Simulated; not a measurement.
# V_O (+2) in a 48-atom cell of ThGeO4 (I4_1/amd), part 2 of 2

Aim: the structure, spin and electronic states of V_O in ThGeO4 (I4_1/amd) with charge +2. The model is a cell of 48 host atoms with 1 O taken out.

Plane-wave PAW DFT, PBEsol; relaxation and single points of a defect supercell at fixed charge in a uniform background.

So far. Step 2 (Relaxing the atoms, PBEsol): Among the atoms that came to bonding distance: Ge15–O27 1.94 Å (from 3.88).

## Step 3: Single point on the relaxed structure

Level of this step: plane-wave PAW DFT, PBEsol; single point of a charged defect supercell on the structure relaxed with PBEsol.

The relaxed structure is kept and the sampling changed to a 2×2×2 shifted mesh. This run also reports how far each state near the gap is spread.

The sampling is now a 2×2×2 shifted mesh.

The input, qp2.point/input.yaml:

```yaml
crystal:
  checkpoint: "../qp2.relax.run"
  host: checkpoint
total_charge: 2
basis:
  ecutwfc: 420
  xc_grid: 2
hamiltonian:
  xc: pbesol
kpoints:
  mp_grid: { grid: [2, 2, 2], shift: [0.5, 0.5, 0.5] }
scf:
  occupations: { method: fermi_dirac, width: 0.01 }
  max_iter: 60
output:
  forces: true
  eigenvalues: true
  charged_corrections:
    epsilon: [3.93, 3.93, 4.27]
    static_epsilon: [14.55, 14.55, 13.71]
    defect_position: [0.319172, 0.501795, 0.498205]
  eigenstates: { localisation: true }
  populations: true
  band_densities: [{ bands: [v1, v1] }, { bands: [c1, c1] }]
  write_density: true
  write_potential: true
  volumetric_format: npy
checkpoint:
  read: "../qp2.relax.run"
  write: "../qp2.point.run"
  compress: false
  write_wavefunctions: false
  write_every: 100000
```

Command:

```console
> dft run input.yaml --threads 4 --pin off --max-ram 7536MiB --backend cpu --events-out ev --progress --plain --runs-dir out
```

Numbers of over 12 decimals in the logs are rounded to 6 here.

The program printed:

```text
[...]
crystal.checkpoint: the structure is that of <dir>, a `relax` run, at its step 18: its result, under pbesol at a charge of 2 e; 47 atoms read, 0 with a starting moment; crystal.structure_sha256 for this input is
Th: projections on atomic orbitals take those of the free atom [Xe 4f14 5d10] 5f0 6s2 6p6 6d2 7s2, of charge +0.00 (hamiltonian.pseudopotentials.projection_atoms); [...]
[...]
Crystal: 47 atoms, lattice volume = 684.155 Å³
Basis set: ecut = 420 eV, 13357 PW (Γ), exchange–correlation on 144×144×144 points (8 copies of the dense FFT grid, shifted against one another)
Bands: 243, of which v1, the nominal top of the filled ones, is band 196 counted from 1 (195 counted from 0)
Symmetry: 1 space group operations
[...]
k-points: 4 of 8 (time reversal used)
[...]
Stability of the state it starts from, as read at its close in the unpolarized treatment: not read negative (Ritz values of 1 − χ₀K, real part plus size of imaginary part, from 1.1 to 1.2, by its mixing steps under no symmetry)
[...]
iter 1 solved again at ethr=2.06e-7 eV; its pass at ethr=3.10e-3 eV (dr2=8.07e-4 eV) is discarded
[...]
SCF iter   7: F=-155934.584832 eV  HF=-155934.584832 eV  |F-HF|=5.37e-8  |Δ(HF+E_count)|=   5.12e-7  Δρ=2.43e-6  dr2=4.71e-8  ethr=2.55e-11  ⟨swp⟩=11.8  Hψ=7473  notcnv=0
SCF 1 converged in 7 iterations: F = -155934.584832 eV  dr2 = 4.71e-8
[...]
SCF converged after 7 iterations
Free energy (F): -155934.584832 eV
[...]
Internal energy: -155934.584832 eV  (E = F + TS)
E sigma→0 (E₀):  -155934.584832 eV
Fermi energy:    9.506004 eV
[...]
--- Forces (eV/Å), atoms counted from 1 ---
  atom   1  Th    -0.00096960     0.00970518    -0.00950003
  atom   2  Th    -0.01617439    -0.01883198     0.03883824
  [... 2 atoms left out ...]
  atom   5  Th     0.00051220     0.03833935     0.01758963
  [... 9 atoms left out ...]
  atom  15  Ge    -0.00416143     0.00464494    -0.01880333
  [... 3 atoms left out ...]
  atom  19  O      0.00634122     0.03160400    -0.02696443
  [... 1 atom left out ...]
  atom  21  O     -0.01791565     0.01058860    -0.02873062
  atom  22  O     -0.00232570    -0.00949088    -0.02093336
  [... 2 atoms left out ...]
  atom  25  O      0.01307314    -0.00686104    -0.00575131
  atom  26  O      0.02228475     0.00788204    -0.03031070
  [... 6 atoms left out ...]
  atom  33  O      0.01554965     0.00090521     0.02468885
  [... 6 atoms left out ...]
  atom  40  O      0.00991177     0.01477547    -0.04045283
  [... 7 atoms left out ...]
  max |Σ_I F_I| component: 1.44e-4 eV/Å
[...]
F Makov-Payne    = n/a  (the rows are of the electrons' constant alone; dft place-levels tells what screens the charge)
[...]
--- Band table (eV) ---
[...]
[... further k-points left out ...]
--- Löwdin populations: 47 sites ---
  site symbol       q [e]
     0     Th     10.7500
     1     Th     10.7534
  [... 2 atoms left out ...]
     4     Th     10.7374
  [... 9 atoms left out ...]
    14     Ge     12.5290
  [... 3 atoms left out ...]
    18      O      6.5831
  [... 1 atom left out ...]
    20      O      6.6058
    21      O      6.5801
  [... 2 atoms left out ...]
    24      O      6.5915
    25      O      6.6062
  [... 6 atoms left out ...]
    32      O      6.5812
  [... 6 atoms left out ...]
    39      O      6.6081
  [... 7 atoms left out ...]
  spilling = 0.003881 (of n_electrons = 392.000000)
--- Band densities, each state counted as filled ---
  window                                       electrons  max residual (eV)  cut levels
  bands: [v1, v1]                               2.000000             2.8e-9           0
  bands: [c1, c1]                               2.000000             1.6e-4           0
```

It took 53 s on 4 threads of Arm Neoverse V1, shared host; peak memory 3.2 GiB.

Under PBEsol at a 2×2×2 shifted mesh the largest force component on this structure is 0.05 eV/Å.

From eigenstates.tsv, first k-point; energies on the run's zero. The participation number counts the atoms that a state is spread over, of 47; bands count from 0.

| spin | band | energy (eV) | occupation | participation | largest share on | share |
| --- | --- | --- | --- | --- | --- | --- |
| both | 190 | 7.300 | 2.00 | 21.4 | O36 | 0.11 |
| both | 191 | 7.328 | 2.00 | 23.0 | O21 | 0.09 |
| both | 192 | 7.348 | 2.00 | 23.0 | O32 | 0.09 |
| both | 193 | 7.370 | 2.00 | 17.6 | O23 | 0.15 |
| both | 194 | 7.510 | 2.00 | 17.7 | O46 | 0.10 |
| both | 195 | 7.636 | 2.00 | 13.3 | O43 | 0.10 |
| both | 196 | 11.336 | 0.00 | 24.1 | Ge12 | 0.10 |
| both | 197 | 12.164 | 0.00 | 13.6 | Th5 | 0.19 |
| both | 198 | 12.386 | 0.00 | 30.4 | Th5 | 0.09 |
| both | 199 | 12.475 | 0.00 | 19.7 | Th5 | 0.12 |
| both | 200 | 12.570 | 0.00 | 15.3 | Th7 | 0.15 |

Under PBEsol at the first k-point of a 2×2×2 shifted mesh, the highest filled state is spread over 13 of 47 atoms, and the lowest empty one, 3.70 eV above it, is spread over 24 of 47 atoms.

Löwdin populations of the atoms near the centre, and their excess over far atoms of the same element, which can also hold differences between inequivalent host sites (the log counts sites from 0):

| atom | distance from the centre (Å) | electrons | excess |
| --- | --- | --- | --- |
| Th5 | 2.50 | 10.737 | -0.013 |
| O19 | 2.55 | 6.583 | -0.013 |
| Th2 | 2.63 | 10.753 | 0.003 |
| O40 | 2.70 | 6.608 | 0.012 |
| Ge15 | 2.86 | 12.529 | 0.023 |
| O25 | 2.93 | 6.592 | -0.004 |
| O26 | 2.96 | 6.606 | 0.011 |
| O22 | 3.08 | 6.580 | -0.016 |

Smooth density of the highest filled band in the ac plane at fractional y = 0.502, through the centre, with atoms of Th and Ge and O within 0.45 Å of it.

Ten steps, logarithmic in the rise over the least value, from '0' (0.00 × 1e-2 Å⁻³) to '9' (8.68 × 1e-2 Å⁻³), each cell a mean:
```
000101356533553313667985200
111221135652576212577997410
355332113442255300356466420
268732100111012200023213310
136641000000000000001100000
013431000000000000000000000
001111000000000001000000000
000000000000000000000000000
000000000000000000000000000
000000000000000000000000000
000000000000000000000000000
000000000000000000000000100
000000000000001121000001110
000000000000001244211002321
000000000000000257743101221
000000000000000136865310010
000110000000000013434310000
000233100000000000000100000
000135420000000000000000000
000023431000000000012200000
000001221001210000024530000
000000000012553000002442000
000001221023466301012232100
000001344313445403336642000
```
Columns run along a (9.7 Å), rows up along c (10.2 Å). Atoms in or near the plane, at fractional coordinates: Th at (0.50, 0.00), Ge at (0.58, 0.57), O at (0.75, 0.92), O at (0.12, 0.87), O at (0.89, 0.42), O at (0.70, 0.36).

Smooth density of the lowest empty band in the ac plane at fractional y = 0.502, through the centre, with atoms of Th and Ge and O within 0.45 Å of it.

Ten even steps from '0' (-0.008 Å⁻³) to '9' (0.061 Å⁻³), each cell a mean:
```
111111111111122211111111111
111111111111112211111111111
111111111111111111111111111
111211111111111111111111111
111111111111111111111111111
111111111111222111112211111
111111111111233211111222111
112222111112345411311232111
112333221111246752111233211
112454432111233365211133211
112466543221222017631112111
121378753221122235642112111
122159864321111112222116941
123225764321111112321113752
111221333221111113972111111
111111112211111111342111111
111111111111111111242111111
111111111111111111222111111
111111111111111111122211111
111111111111111111112211111
111111111111111111111111111
111111111111111111111111111
111111111111111111111111111
111111111111121111111111111
```
Columns run along a (9.7 Å), rows up along c (10.2 Å). Atoms in or near the plane, at fractional coordinates: Th at (0.50, 0.00), Ge at (0.58, 0.57), O at (0.75, 0.92), O at (0.12, 0.87), O at (0.89, 0.42), O at (0.70, 0.36).

Valence density in the ac plane at fractional y = 0.502, through the centre, with atoms of Th and Ge and O within 0.45 Å of it. It is the smooth field of the valence electrons, not physical close to the nuclei.

Ten steps, logarithmic in the rise over the least value, from '_' (0 e/Å³) to '@' (19 e/Å³), each cell a mean:
```
..::::....__........::--==----====::--==++++--........
::--==--::............::--========::::--++**==::..__..
::==**++==::..............::------::..::--====::..__..
..--****++--..____________....::....____..::::..______
__..--++==--..________________......__________________
____..::::::..________________..::::..________________
____________________________....------..______________
________________________........::----::..____________
....____________________..::==--::::::::....______....
::....__________________..--##%%**--::................
..::....________________..::**@@@@++::......::::::....
..::::....________________..--**##++::......--====::..
....::::::..________________..::------......--++**++--
::..::----::..________________..--====--....::==****==
::..::::----::..______________..--++****==....::======
......::::::::..________________::++####++--..__..::::
______..::--::..__________________::==**++--..________
______..::====::..__________________..----::..________
________::======::..__________________........________
________..::--==--....________________..::::::......__
__________....::::::::::::..__________..::------::....
..____________....::--====--::..______..::--------::..
....______________..--========--........::::------::..
......__________....--====--====--::::------::::::....
```
Columns run along a (9.7 Å), rows up along c (10.2 Å). Atoms in or near the plane, at fractional coordinates: Th at (0.50, 0.00), Ge at (0.58, 0.57), O at (0.75, 0.92), O at (0.12, 0.87), O at (0.89, 0.42), O at (0.70, 0.36).

From the caveats of place-levels on the PBEsol run of this state at a 2×2×2 shifted mesh, each cut to its opening words:

- charge +2: it parts from the run at its places by a charge that spreads by about 3.1 Å along one vector (1.4 Å or more is wide), by its potential at epsilon [3.93, 3.93, [...]
- charge +2: its alignment with the host at atomic sites is doubtful: the mean over the far sites moves by -0.1035 eV from their farther parts to their nearer, more than [...]

## Step 4: What came out

| Quantity | Value |
| --- | --- |
| charge | +2 |
| total moment | none, the run has no spin polarisation |
| energy gained in the first finished relaxation of this state as set up | 2.89 eV, from the randomly displaced start |
| largest displacement from the ideal sites | 1.17 Å |
| atoms nearest to the centre | Th 2.50, O 2.55, Th 2.63, O 2.70, Ge 2.86, O 2.93, O 2.96 Å |
| highest filled state at the first k-point | spread over 13 of 47 atoms |
| lowest empty state at the first k-point | 3.70 eV above it, spread over 24 of 47 atoms |

At charge +2 the cell relaxes by 2.89 eV from its start (a figure that depends in part on that start) in its first finished relaxation; after the last one (PBEsol) atoms stand up to 1.17 Å from the ideal sites; at the first k-point the highest filled state is spread over 13 of 47 atoms and the lowest empty one lies 3.70 eV above it. place-levels (PBEsol) holds charge +2 at 0 μB, and puts (+2/+1) at 1.90 eV (no change of the lowest state) above the valence top, with a gap of 3.90 eV. The energy fell by 2.894 eV from the randomly displaced start; against the sites as typed, Ge15 ends farthest off, by 1.17 Å, once the mean shift is taken out. Atoms in the farther half of the cell moved by 0.12 Å (median): the host may distort by itself, the coarse k-points may move its atoms, or the cell is too small for the defect's strain, so these moves and energies may not be those of an isolated defect. Against a neutral run at the same places, place-levels reads the difference in charge as wide (3.14 Å where it is widest against the cell, wide from 1.40 Å); the carrier so read can be that of either run. Limits: PBEsol makes the gap too small and tends to spread out bound carriers; spin–orbit coupling, which can matter with heavy atoms, is left out.

[Logs are printed without paths, hosts, clocks, repeated set-up lines and the standing remarks that a program may print on its own settings, such as how far it seeks lower states.]

[Hosts, paths, dates, database ids (printed as entryN), source tags and the programs' standing remarks are cut or masked in the printed files.]

[A defect's name tells the site on which it was built; relaxed atoms can leave that site.]

[For some hosts the program warned that the k-mesh of the response run may be too coarse for force constants and the static dielectric constant; such warnings are not shown here.]
